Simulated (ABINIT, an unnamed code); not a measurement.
## Hf (Hafnium): vibrational entropy S against temperature, fitted and tested on a withheld row

System: Hf (Hafnium), 2 Hf in the cell, space group P6_3/mmc. Cell as run: a = 3.205, b = 3.205, c = 5.074 Å, angles 90.0, 90.0, 120.0°, 2 atoms.

Method: DFT PBE, scalar-relativistic, plane waves, PseudoDojo norm-conserving pseudopotentials (ABINIT 10.8.3). Settings shared by all rows: cutoff 25 Ha, 12×12×6 k-mesh, nonlocal form Legendre, Gaussian occupations, smearing width 0.01 Ha, 4×4×2 q-mesh, DOS mesh 16×16×9. The base run prints -0.57 GPa, mostly the error of a finite basis; the relaxation, with a smoothed and higher cutoff, had brought the cell to rest. λ is 0.49 by tetrahedra on the dense mesh and 0.39 by the unnamed code's sums without a broadening; neither is converged in the meshes. These are harmonic frequencies at zero temperature: anharmonic shifts and linewidths and thermal expansion are left out. Spin-orbit coupling is left out, which can matter for the heavy elements here. The cutoff lies under the value recommended for these files.

Harmonic thermodynamic functions per atom, summed over the density of states scaled to three modes an atom; melting is ignored.

The table, with one value held back:

| temperature (K) | vibrational entropy S (J/mol-atom/K) |
| --- | --- |
| 0 | 0.00 |
| 50 | 7.02 |
| 100 | 19.16 |
| 200 | 34.85 |
| 300 | 44.65 |
| 400 | ? |
| 500 | 57.23 |
| 600 | 61.75 |
| 700 | 65.58 |
| 800 | 68.90 |
| 900 | 71.82 |
| 1000 | 74.45 |

**Question.** Choose a law, fit it, and give the withheld vibrational entropy S (temperature = 400 K).

**Law.** At high temperature the harmonic entropy is S = 3R [ln(T/θ₀) + 1] + b/T², with kθ₀ the geometric mean of ħω, so S − 3R ln T is a straight line in 1/T² (3R = 24.943 J/(mol K), T in K). Only rows from 300 K up are used. In symbols, S − 3R ln T = c0 + c1 (10⁴/T²), with vibrational entropy S in J/mol-atom/K.

**Fit.** Least squares on 7 rows: the means are 0.0338953 for 10⁴/T² and -97.7982 for S − 3R ln T; the sums about the means are Sxx = 0.00758787 and Sxy = 0.0174113. So c1 = Sxy/Sxx = 2.2946 and c0 = -97.7982 − c1 × 0.0338953 = -97.876.

| temperature (K) | 10⁴/T² | S − 3R ln T | computed | fit | computed − fit |
| --- | --- | --- | --- | --- | --- |
| 300 | 0.11111 | -97.6217 | 44.65 | 44.651 | -0.001 |
| 500 | 0.04 | -97.7835 | 57.23 | 57.229 | 0.001 |
| 600 | 0.027778 | -97.8112 | 61.75 | 61.749 | 0.001 |
| 700 | 0.020408 | -97.8262 | 65.58 | 65.577 | 0.003 |
| 800 | 0.015625 | -97.8369 | 68.90 | 68.897 | 0.003 |
| 900 | 0.012346 | -97.8549 | 71.82 | 71.827 | -0.007 |
| 1000 | 0.01 | -97.8529 | 74.45 | 74.450 | 0.000 |

The intercept is 3R (1 − ln θ₀), so θ₀ = exp(1 − c0/3R) = 138 K, or 95.6 cm⁻¹.

**Prediction.** At temperature = 400 K, 10⁴/T² = 0.0625, the fit gives S − 3R ln T = -97.7326, so the law predicts 51.715 J/mol-atom/K. The computed value is 51.71 J/mol-atom/K, within one unit of its last digit of the prediction. The row lies between fitted rows, so this is an interpolation.

Wall times in the study that this comes from, which may hold more runs than are used here (ABINIT, PBE, Hf, 2 atoms, k-mesh 12×12×6, cutoff 25 Ha), on shared hosts:

| run | q-mesh | hardware | wall time |
| --- | --- | --- | --- |
| single point | – | 16 MPI ranks of Arm Neoverse V2 | 7 s |
| phonons by linear response | 4×4×2 | 16 MPI ranks of Arm Neoverse V2 | 17 min |
| phonon density of states | 4×4×2 | 1 thread of Arm Neoverse V2 | 0.56 s |

Each time is that of one step. Some steps read the files of earlier runs, which need not all be listed here.

[Hosts, paths, dates, database ids (printed as entryN), source tags and the programs' standing remarks are cut or masked in the printed files.]
